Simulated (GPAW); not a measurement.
# F K ELNES/XANES of TlF (P4/nmm) from DFT, part 2 of 2

Aim: the near-edge shape at the F K edge of TlF (P4/nmm), and what the core hole does to it.

GPAW 26.7.0; X-ray absorption from dipole matrix elements to empty bands, plane-wave PAW LDA.

So far. Step 2 (The field without a hole): The mesh shows a gap of 2.74 eV, so the hole is first treated in a charged cell, without the excited electron. Step 3 (Spectrum without a core hole, F atom 3): Main maxima below 24 eV (height): 1.3 eV (2.05), 3.1 eV (1.65), 4.5 eV (2.24), 9.0 eV (0.74), 16.5 eV (1.30) and 20.2 eV (1.13). A K edge sees empty p states on the absorber.

### Step 5. Spectrum with FCH, F atom 3

The holes are 7.6 Å apart. In GPAW the data set carries the hole's charge, so charge=0 means a charged cell and charge=-1 a neutral one. The excited electron is left out and a uniform background balances the charge. After the field has converged, empty bands are computed with the density fixed and the dipole matrix elements are summed.

Contents of xas.py:

```python
import numpy as np
from ase import Atoms
from ase.parallel import parprint, paropen
from gpaw import GPAW, PW, FermiDirac, Mixer, MixerDif, setup_paths
from gpaw.test import gen
setup_paths.insert(0, '.')
gen('F', name='fch1s', xcname='LDA', corehole=(1, 0, 1), write_xml=True)
from gpaw.mpi import world
world.barrier()

atoms = Atoms('Tl8F8',
    cell=[[0, 7.56566, 0],
     [-7.56566, 0, 0],
     [3.78283, 3.78283, 6.12312]],
    scaled_positions=[[0.87695, 0.37305, 0.7461],
     [0.87695, 0.87305, 0.7461],
     [0.37695, 0.37305, 0.7461],
     [0.37695, 0.87305, 0.7461],
     [0.87305, 0.87695, 0.2539],
     [0.87305, 0.37695, 0.2539],
     [0.37305, 0.87695, 0.2539],
     [0.37305, 0.37695, 0.2539],
     [0.1787, 0.0713, 0.1426],
     [0.1787, 0.5713, 0.1426],
     [0.6787, 0.0713, 0.1426],
     [0.6787, 0.5713, 0.1426],
     [0.5713, 0.1787, 0.8574],
     [0.5713, 0.6787, 0.8574],
     [0.0713, 0.1787, 0.8574],
     [0.0713, 0.6787, 0.8574]],
    pbc=True)
atoms.calc = calc = GPAW(legacy_gpaw=True, mode=PW(500), xc='LDA', setups={8: 'fch1s'},
    kpts={'size': (3, 3, 3), 'gamma': True}, occupations=FermiDirac(0.02),
    charge=0, mixer=Mixer(0.1, 5, 50), maxiter=150,
    convergence={'density': 0.0001}, txt='scf.txt')
energy = atoms.get_potential_energy() + calc.get_reference_energy()
ef = calc.get_fermi_level()
out = dict(energy=energy, fermi=ef, forces=atoms.get_forces().tolist())
parprint(f'all-electron energy {energy:.4f} eV, Fermi level {ef:.4f} eV')
ev = np.array([[calc.get_eigenvalues(k, s) for k in range(len(calc.get_ibz_k_points()))] for s in range(calc.get_number_of_spins())])
out['homo'], out['lumo'], out['counts'] = ev[ev < ef].max(), ev[ev > ef].min(), sorted(set((ev < ef).sum((0, 2)).tolist()))
out['filled'] = (ev[:, 0] < ef).sum(1).tolist()

from ase.units import Ha
from gpaw.xas import dipole_matrix_elements
nb = int(calc.get_number_of_electrons() / 2) + 211
top, nb = nb, nb + 8 + nb // 12
nscf = calc.fixed_density(kpts={'size': (3, 3, 3), 'gamma': True}, nbands=nb,
    convergence={'bands': top, 'eigenstates': 1e-5}, maxiter=60, txt='nscf.txt')
cell = atoms.cell.array
ops = [cell.T @ U.T @ np.linalg.inv(cell.T) for U in nscf.wfs.kd.symmetry.op_scc]
filled = [80]  # bands filled in the ground state, by spin
E = np.arange(-6, 34, 0.1)
fwhm = np.interp(E, [4, 25], [0.9, 3.5])
Y, X, zero, highest = 0, 0, 1e9, 1e9
for spin in range(nscf.get_number_of_spins()):
    wfs = nscf.wfs
    A = dipole_matrix_elements(wfs.setups[8])
    eps = np.zeros((wfs.kd.nibzkpts, nb))
    d = np.zeros((3, A.shape[1], wfs.kd.nibzkpts, nb), complex)
    for kpt in wfs.kpt_u:
        if kpt.s == spin and 8 in kpt.P_ani:
            eps[kpt.k] = kpt.eps_n * Ha
            d[:, :, kpt.k] = (kpt.weight * wfs.nspins / 2) ** 0.5 * np.inner(A, kpt.P_ani[8])
    world.sum(eps)
    world.sum(d)
    T = np.einsum('amkn,bmkn->abkn', d, d.conj()).real
    T = sum(np.einsum('ai,ijkn,bj->abkn', R, T, R) for R in ops) / len(ops)
    empty = np.ones_like(eps, bool) & (np.arange(nb) >= filled[spin])
    zero, highest = min(zero, eps[empty].min()), min(highest, eps[:, top - 1].min())
    lines = [(eps, T, empty)] if spin == 0 else lines + [(eps, T, empty)]
for eps, T, empty in lines:
    f = np.einsum('aakn->akn', T).reshape(3, -1)
    x = eps.ravel() - zero
    w = np.interp(x, E, fwhm) / 2.35482
    g = np.exp(-0.5 * ((E[:, None] - x) / w) ** 2) / (w * (2 * np.pi) ** 0.5)
    Y = Y + (f * empty.ravel()) @ g.T
    X = X + (f * ~empty.ravel()) @ g.T
out.update(E=E.round(2).tolist(), xas=Y.tolist(), xes=X.tolist(), zero=zero, valid=highest - zero, nk=len(eps), nb=nb)
for i in range(0, len(E), 10):
    parprint(f'{E[i]:7.2f}', *(f'{v:10.3e}' for v in Y[:, i]))
import json
with paropen('out.json', 'w') as f:
    json.dump(out, f)
```

Command:

```sh
$ OMP_NUM_THREADS=1 mpirun -n 4 gpaw python xas.py
```

Numbers of over 12 decimals in the logs are rounded to 6 here.

The log of the run:

```text
Input parameters:
  convergence: {density: 0.0001}
  kpts: {gamma: True,
         size: (3, 3, 3)}
  maxiter: 150
  mixer: {backend: pulay,
          beta: 0.1,
          method: separate,
          nmaxold: 5,
          weight: 50}
  mode: {ecut: 500.0,
         name: pw}
  occupations: {fixmagmom: False,
                name: fermi-dirac,
                width: 0.02}
  setups: {8: fch1s}

Initialize ...

[... PAW data sets ...]

Reference energy: -4418871.049587  # eV

Spin-paired calculation

[... convergence settings ...]
Symmetries present (total): 2
  [... symmetry matrices ...]

27 k-points: 3 x 3 x 3 Monkhorst-Pack grid
10 k-points in the irreducible part of the Brillouin zone
       k-points in crystal coordinates                weights
   0:     0.00000000    0.00000000    0.00000000          1/27
   1:     0.00000000    0.00000000    0.33333333          2/27
   2:     0.00000000    0.33333333    0.00000000          4/27
   3:     0.00000000    0.33333333    0.33333333          2/27
   4:     0.33333333    0.00000000   -0.33333333          2/27
   5:     0.33333333    0.00000000    0.00000000          2/27
   6:     0.33333333    0.00000000    0.33333333          2/27
   7:     0.33333333    0.33333333   -0.33333333          4/27
   8:     0.33333333    0.33333333    0.00000000          4/27
   9:     0.33333333    0.33333333    0.33333333          4/27

Wave functions: Plane wave expansion
  Cutoff energy: 500.000 eV
  Number of coefficients (min, max): 8875, 8928
  Pulay-stress correction: 0.000000 eV/Ang^3 (de/decut=0.000000)
  Using FFTW library
  Wavefunction extrapolation:
    Improved wavefunction reuse through dual PAW basis

Occupation numbers: Fermi-Dirac:
  width: 0.0200  # eV

Eigensolver
   Davidson(niter=2)

Densities:
  Coarse grid: 40*42*42 grid
  Fine grid: 80*84*84 grid
  Total Charge: 1.000000

Density mixing:
  Method: separate
  Backend: pulay
  Linear mixing parameter: 0.1
  old densities: 5
  Width of damping distribution: 1.1
  Damping of long wavelength oscillations: 50

[... Hamiltonian set-up ...]
Number of atoms: 16
Number of atomic orbitals: 104
Number of bands in calculation: 100
Number of valence electrons: 160
Bands to converge: occupied

... initialized

Initializing position-dependent things.

Density initialized from atomic densities
Creating initial wave functions:
  100 bands from LCAO basis set

                Tl       Tl
                    F        F

              Tl F     Tl  F

          Tl        Tl

        Tl    F  Tl    F

            F        F

Atomic positions and initial magnetic moments

Positions:
   0 Tl    -0.000000    9.457075    4.568460    ( 0.0000,  0.0000,  0.0000)
   1 Tl    -3.782830    9.457075    4.568460    ( 0.0000,  0.0000,  0.0000)
   2 Tl    -0.000000    5.674245    4.568460    ( 0.0000,  0.0000,  0.0000)
   3 Tl    -3.782830    5.674245    4.568460    ( 0.0000,  0.0000,  0.0000)
   4 Tl    -5.674245    7.565660    1.554660    ( 0.0000,  0.0000,  0.0000)
   5 Tl    -1.891415    7.565660    1.554660    ( 0.0000,  0.0000,  0.0000)
   6 Tl    -5.674245    3.782830    1.554660    ( 0.0000,  0.0000,  0.0000)
[...]
13 F     -1.891415    7.565660    5.249963    ( 0.0000,  0.0000,  0.0000)
  14 F      1.891415    3.782830    5.249963    ( 0.0000,  0.0000,  0.0000)
  15 F     -1.891415    3.782830    5.249963    ( 0.0000,  0.0000,  0.0000)

Unit cell:
           periodic     x           y           z      points  spacing
  1. axis:    yes    0.000000    7.565660    0.000000    40     0.1609
  2. axis:    yes   -7.565660    0.000000    0.000000    42     0.1532
  3. axis:    yes    3.782830    3.782830    6.123120    42     0.1458

  Lengths:   7.565660   7.565660   8.130941
  Angles:  117.725683  62.274317  90.000000

Effective grid spacing dv^(1/3) = 0.1706

iter:   1  -103.758929
iter:   2   -96.893841   -1.23  -1.20
iter:   3   -90.414787   -0.72  -1.31
iter:   4   -89.941940   -1.92  -1.52
iter:   5   -89.558006   -1.89  -1.72
iter:   6   -89.472702   -2.32  -2.06
iter:   7   -89.446741   -2.86  -2.25
iter:   8   -89.442931c  -3.56  -2.71
iter:   9   -89.440940c  -4.00  -2.79
iter:  10   -89.441030c  -5.15  -3.15
iter:  11   -89.440897c  -5.51  -3.25
iter:  12   -89.440729c  -5.37  -3.42
iter:  13   -89.440689c  -6.00  -3.79
iter:  14   -89.440673c  -6.18  -3.88
iter:  15   -89.440668c  -7.10  -4.19c
iter:  16   -89.440667c  -7.94c -4.50c

Converged after 16 iterations.

Dipole moment: (-20.146813, 18.331695, -0.923405) |e|*Ang

Energy contributions relative to reference atoms: (reference = -4418871.049587)

Kinetic:        +63.326485
Potential:      -88.494131
External:        +0.000000
XC:             -66.285986
Entropy (-ST):   -0.000000
Local:           +2.012964
SIC:             +0.000000
--------------------------
Free energy:    -89.440667
Extrapolated:   -89.440667

Showing only first 2 kpts
 Kpt  Band  Eigenvalues  Occupancy
  0    78      1.94870    2.00000
  0    79      2.12274    2.00000
  0    80      4.46915    0.00000
  0    81      4.92544    0.00000

  1    78      1.79292    2.00000
  1    79      1.98968    2.00000
  1    80      5.07741    0.00000
[...]
Fermi level: 2.82056

Gap: 2.346 eV
Transition (v -> c):
  (s=0, k=0, n=79, [0.00, 0.00, 0.00]) -> (s=0, k=0, n=80, [0.00, 0.00, 0.00])
No difference between direct/indirect transitions

Forces in eV/Ang:
  0 Tl    0.00000   -0.00003    0.33649
  1 Tl    0.00000   -0.00002    0.30278
  2 Tl    0.00000   -0.00002    0.30279
  3 Tl    0.00000    0.00002   -1.38774
  4 Tl    0.60318   -0.60313   -0.30538
  5 Tl   -0.60318   -0.60313   -0.30538
  6 Tl    0.60322    0.60322   -0.30540
[...]
13 F    -0.15754   -0.15739    0.16853
 14 F     0.15753    0.15760    0.16854
 15 F    -0.15753    0.15760    0.16854
Scalar-relativistic atomic LDA calculation for F (Fluorine, Z=9)
Core hole in 1s state (1s occupation: 1.0)
300 radial gridpoints.
|------------------------------------------------|
|------------------------------------------------|
[... the atom generator's iteration count ...]

Energy contributions:
-------------------------
Kinetic:      +73.074518
XC:            -7.529720
Potential:   -138.883139
-------------------------
Total:        -73.338341

state      eigenvalue         ekin         rmax
-----------------------------------------------
1s^1.0 :   -27.508849    38.870947        0.112
2s^2.0 :    -1.877741     5.094802        0.712
2p^5.0 :    -1.212468     4.802793        0.605
-----------------------------------------------
(units: Bohr and Hartree)

Generating PAW setup
Kinetic energy of the core from tauc = 38.910803
Cutoffs:
rc(s)=1.200
rc(p)=1.200
rc(d)=1.200
rc(vbar)=1.080
rc(comp)=1.200
rc(nct)=1.200

Kinetic energy of the core states: 38.870947
Charge: 1.0
Core electrons: 1.0
Valence electrons: 7.0
Pseudo-core charge: 0.000102
Shape function alpha=6.944
Pseudo-electron charge 5.398325
state    eigenvalue         norm
--------------------------------
2s(2) :    -1.877741     1.039630
*s    :    -0.877741
2p(5) :    -1.212468     0.663793
*p    :    -0.212468
*d    :     0.000000
--------------------------------

Diagonalizing with gridspacing h=0.050

state   all-electron     PAW
-------------------------------
2s:      -1.877741    -1.879888
2p:      -1.212468    -1.215269
*d:                   -0.058611
*f:                   -0.013370
-------------------------------
<dir> UserWarning: Initial realspace grid (40,40,42) inconsistent with symmetries.
  warnings.warn(
<dir> UserWarning: Using symmetrized grid: (40,42,42).

  warnings.warn('Using symmetrized grid: ({},{},{}).\n'.format(*N_c))
<dir> UserWarning: Initial realspace grid (40,40,42) inconsistent with symmetries.
  warnings.warn(
<dir> UserWarning: Initial realspace grid (40,40,42) inconsistent with symmetries.
  warnings.warn(
<dir> UserWarning: Using symmetrized grid: (40,42,42).

  warnings.warn('Using symmetrized grid: ({},{},{}).\n'.format(*N_c))
<dir> UserWarning: Using symmetrized grid: (40,42,42).

  warnings.warn('Using symmetrized grid: ({},{},{}).\n'.format(*N_c))
<dir> UserWarning: Initial realspace grid (40,40,42) inconsistent with symmetries.
  warnings.warn(
<dir> UserWarning: Using symmetrized grid: (40,42,42).

  warnings.warn('Using symmetrized grid: ({},{},{}).\n'.format(*N_c))
all-electron energy -4418960.4903 eV, Fermi level 2.8206 eV
[...]
31.00  2.611e-05  2.611e-05  3.092e-05
  32.00  2.686e-05  2.686e-05  2.692e-05
  33.00  2.841e-05  2.841e-05  2.542e-05
```

Run time: 5.9 min. Hardware: 4 MPI ranks of Arm Neoverse V2, shared host; peak memory 0.55 GiB; 23 min of CPU time.

The F K spectrum, F atom 3, full core hole (charged cell) (energy from the lowest empty level; intensity scaled to a mean of 1 over the first 20 eV; polarised curves are means over the symmetry-equivalent atoms):

```
E (eV)  isotropic  ε ⊥ c  ε ∥ c
  -2.0       0.00   0.00   0.00
  -1.4       0.00   0.00   0.00
  -0.8       0.00   0.00   0.00
  -0.2       0.04   0.04   0.04
   0.4       0.35   0.35   0.34
   1.0       1.04   1.03   1.08
   1.6       1.35   1.24   1.58
   2.2       0.91   0.80   1.13
   2.8       0.85   0.88   0.77
   3.4       1.85   2.08   1.40
   4.0       1.56   1.49   1.71
   4.6       1.10   0.94   1.42
   5.2       0.85   0.78   0.99
   5.8       0.55   0.55   0.57
   6.4       0.27   0.26   0.31
   7.0       0.23   0.26   0.17
   7.6       0.29   0.36   0.15
   8.2       0.51   0.51   0.50
   8.8       0.79   0.63   1.12
   9.4       0.88   0.61   1.43
  10.0       0.81   0.55   1.34
  10.6       0.77   0.57   1.19
  11.2       0.75   0.62   1.01
  11.8       0.76   0.72   0.84
  12.4       0.85   0.91   0.74
  13.0       0.98   1.12   0.70
  13.6       1.09   1.29   0.69
  14.2       1.21   1.47   0.69
  14.8       1.36   1.68   0.71
  15.4       1.52   1.89   0.77
  16.0       1.60   1.98   0.85
  16.6       1.57   1.90   0.92
  17.2       1.44   1.68   0.96
  17.8       1.30   1.44   1.01
  18.4       1.21   1.27   1.09
  19.0       1.20   1.19   1.22
  19.6       1.24   1.16   1.39
  20.2       1.27   1.13   1.55
  20.8       1.26   1.07   1.64
  21.4       1.21   0.99   1.64
  22.0       1.12   0.91   1.55
  22.6       1.04   0.85   1.42
  23.2       0.99   0.84   1.31
  23.8       0.98   0.86   1.22
  24.4       1.00   0.92   1.18
  25.0       1.03   0.96   1.16
  25.6       1.04   0.99   1.15
  26.2       1.05   1.00   1.16
  26.8       1.05   0.99   1.19
  27.4       1.06   0.97   1.24
  28.0       1.08   0.97   1.29
  28.6       1.09   0.97   1.33
  29.2       1.08   0.96   1.33
  29.8       1.05   0.94   1.28
  30.4       1.01   0.92   1.19
  31.0       0.97   0.91   1.08
  31.6       0.94   0.92   0.99
```

Main maxima below 24 eV (height): 1.5 eV (1.38), 3.6 eV (1.96), 9.3 eV (0.88), 16.1 eV (1.61) and 20.4 eV (1.27). 

The hole costs E(hole) − E(ground) = 682.84 eV, and the lowest empty level of the hole cell on the spectrum's mesh lies at 4.47 eV, which puts the zero at 687.31 eV. One term is added: -9.89 eV, since the hole is spin-paired here and a spin-polarised one costs that much less in the free atom (computed apart). The photon energy is then 677.42 eV. The functional and the charged cell's background leave an error in such absolute values: in the free atom LDA prices this hole 4.7 eV below PBE (computed apart), and PBE is itself good to a few eV.

### Step 6. Excitation energy, F atom 3

With the excited electron kept in the cell the system stays neutral, and the energy difference is an excitation energy by itself. In a small cell that electron takes up a good share of the lowest empty band, or all of one, which shifts the value from the true onset.

Changed against the first core-hole run: core hole to XCH, with the smearing that suits a partly filled band.

Contents of scf.py:

```python
import numpy as np
from ase import Atoms
from ase.parallel import parprint, paropen
from gpaw import GPAW, PW, FermiDirac, Mixer, MixerDif, setup_paths
from gpaw.test import gen
setup_paths.insert(0, '.')
gen('F', name='fch1s', xcname='LDA', corehole=(1, 0, 1), write_xml=True)
from gpaw.mpi import world
world.barrier()

atoms = Atoms('Tl8F8',
    cell=[[0, 7.56566, 0],
     [-7.56566, 0, 0],
     [3.78283, 3.78283, 6.12312]],
    scaled_positions=[[0.87695, 0.37305, 0.7461],
     [0.87695, 0.87305, 0.7461],
     [0.37695, 0.37305, 0.7461],
     [0.37695, 0.87305, 0.7461],
     [0.87305, 0.87695, 0.2539],
     [0.87305, 0.37695, 0.2539],
     [0.37305, 0.87695, 0.2539],
     [0.37305, 0.37695, 0.2539],
     [0.1787, 0.0713, 0.1426],
     [0.1787, 0.5713, 0.1426],
     [0.6787, 0.0713, 0.1426],
     [0.6787, 0.5713, 0.1426],
     [0.5713, 0.1787, 0.8574],
     [0.5713, 0.6787, 0.8574],
     [0.0713, 0.1787, 0.8574],
     [0.0713, 0.6787, 0.8574]],
    pbc=True)
atoms.calc = calc = GPAW(legacy_gpaw=True, mode=PW(500), xc='LDA', setups={8: 'fch1s'},
    kpts={'size': (3, 3, 3), 'gamma': True}, occupations=FermiDirac(0.04),
    charge=-1, mixer=Mixer(0.1, 5, 50), maxiter=150,
    convergence={'density': 0.0001}, txt='scf.txt')
energy = atoms.get_potential_energy() + calc.get_reference_energy()
ef = calc.get_fermi_level()
out = dict(energy=energy, fermi=ef, forces=atoms.get_forces().tolist())
parprint(f'all-electron energy {energy:.4f} eV, Fermi level {ef:.4f} eV')
ev = np.array([[calc.get_eigenvalues(k, s) for k in range(len(calc.get_ibz_k_points()))] for s in range(calc.get_number_of_spins())])
out['homo'], out['lumo'], out['counts'] = ev[ev < ef].max(), ev[ev > ef].min(), sorted(set((ev < ef).sum((0, 2)).tolist()))
out['filled'] = (ev[:, 0] < ef).sum(1).tolist()
import json
with paropen('out.json', 'w') as f:
    json.dump(out, f)
```

Command:

```sh
$ OMP_NUM_THREADS=1 mpirun -n 4 gpaw python scf.py
```

The log of the run:

```text
Input parameters:
  charge: -1
  convergence: {density: 0.0001}
  kpts: {gamma: True,
         size: (3, 3, 3)}
  maxiter: 150
  mixer: {backend: pulay,
          beta: 0.1,
          method: separate,
          nmaxold: 5,
          weight: 50}
  mode: {ecut: 500.0,
         name: pw}
  occupations: {fixmagmom: False,
                name: fermi-dirac,
                width: 0.04}
  setups: {8: fch1s}

Initialize ...

[...]
warnings.warn(
<dir> UserWarning: Using symmetrized grid: (40,42,42).

  warnings.warn('Using symmetrized grid: ({},{},{}).\n'.format(*N_c))
<dir> UserWarning: Using symmetrized grid: (40,42,42).

  warnings.warn('Using symmetrized grid: ({},{},{}).\n'.format(*N_c))
<dir> UserWarning: Using symmetrized grid: (40,42,42).

  warnings.warn('Using symmetrized grid: ({},{},{}).\n'.format(*N_c))
all-electron energy -4418955.5417 eV, Fermi level 5.1858 eV
[key lines of the parts left out:]
Converged after 17 iterations.
Dipole moment: (-19.937804, 18.525601, -0.711844) |e|*Ang
Free energy:    -84.495303
Fermi level: 5.18576
```

Run time: 75 s. Hardware: 4 MPI ranks; peak memory 0.32 GiB.

The total-energy difference is 687.78 eV. With the free-atom term of -9.89 eV for this edge, the photon energy is 677.89 eV.

### Step 7. With and without the hole

Both curves are counted from their own zero, so only the shift of weight within the empty states shows.

```
E (eV)  no hole   FCH
  -2.0     0.00  0.00
  -1.0     0.00  0.00
   0.0     0.20  0.10
   1.0     1.83  1.04
   2.0     1.04  1.07
   3.0     1.64  1.12
   4.0     1.84  1.56
   5.0     1.71  0.93
   6.0     0.62  0.44
   7.0     0.33  0.23
   8.0     0.42  0.42
   9.0     0.74  0.85
  10.0     0.61  0.81
  11.0     0.70  0.76
  12.0     0.67  0.78
  13.0     0.71  0.98
  14.0     0.78  1.17
  15.0     0.96  1.41
  16.0     1.25  1.60
  17.0     1.25  1.49
  18.0     1.05  1.26
  19.0     1.04  1.20
  20.0     1.12  1.26
  21.0     1.07  1.25
  22.0     0.94  1.12
  23.0     0.87  1.01
  24.0     0.86  0.99
  25.0     0.86  1.03
  26.0     0.87  1.05
  27.0     0.88  1.05
  28.0     0.91  1.08
  29.0     0.91  1.09
  30.0     0.88  1.04
  31.0     0.82  0.97
  32.0     0.77  0.94
```

With each curve scaled to its own mean, the area from −2 to 6 eV with the hole is 6.2 against 8.7, and the centre of weight from −1 to 20 eV moves by +1.5 eV (first and strongest maxima below 20 eV: 1.3 eV (2.05), 3.1 eV (1.65) and 4.5 eV (2.24) without the hole, 1.5 eV (1.38), 3.6 eV (1.96) and 16.1 eV (1.61) with it): the weight at the onset falls, probably as the absorber's own filled states drop away from the neighbours' empty ones and mix less with them.

### Step 8. Outcome

```yaml
absorber_and_edge: F K, atom 3 of the ground-state input (counted from 1)
surroundings: 1 Tl at 2.43 Å and 4 Tl at 2.76 Å (5-fold, site symmetry 4mm)
highest_intensity_below_16_ev: 3.6 eV above the zero, height 1.96
photon_energy_of_the_zero_with_the_added_terms: 677.4 eV (raw 687.3 eV; LDA puts this hole about 5 eV below PBE, itself good to a few eV)
```

**Reading.** The F K edge of atom 3, with 1 Tl at 2.43 Å and 4 Tl at 2.76 Å (5-fold, site symmetry 4mm), has its highest intensity of the first 16 eV at 3.6 eV above the zero, near 681 eV in photon energy (LDA puts this hole about 5 eV below PBE, itself good to a few eV), 2.0 times the mean level of the first 20 eV (Gaussian full width 0.9 eV up to 4 eV, rising linearly to 3.5 eV at 25 eV). With each curve scaled to its own mean, the area from −2 to 6 eV with the hole is 6.2 against 8.7, and the centre of weight from −1 to 20 eV moves by +1.5 eV (first and strongest maxima below 20 eV: 1.3 eV (2.05), 3.1 eV (1.65) and 4.5 eV (2.24) without the hole, 1.5 eV (1.38), 3.6 eV (1.96) and 16.1 eV (1.61) with it): the weight at the onset falls, probably as the absorber's own filled states drop away from the neighbours' empty ones and mix less with them. The neutral-cell energy lies +0.5 eV from the charged-cell zero, a gap made of the charged-cell error and of where the added electron settles. At the F K edge of atom 3 polarisation matters most near 15.8 eV, where the curves differ by 1.1 on this scale. The mesh is coarse (0.34 Å⁻¹ between points), so small maxima may be mesh ripples. Lifetime broadening is put in by hand, and intensities beyond about 20 eV depend on it and on the partial waves. The structure is a published determination, not relaxed.

[Banner, clock and machine lines of the logs are left out without a mark of their own.]

[Logs are printed without paths, hosts, clocks, repeated set-up lines and the standing remarks that a program may print on its own settings, such as how far it seeks lower states.]

[Hosts, paths, dates, database ids (printed as entryN), source tags and the programs' standing remarks are cut or masked in the printed files.]

[Lists of maxima count a maximum above −3 eV only where it reaches 4 % of the highest in the window and stands out from its surroundings by 2 % of it (1.5 % where it reaches 55 %); shoulders and weaker maxima are passed over, and of the rest the first, up to two pre-edge ones and the few strongest are named.]
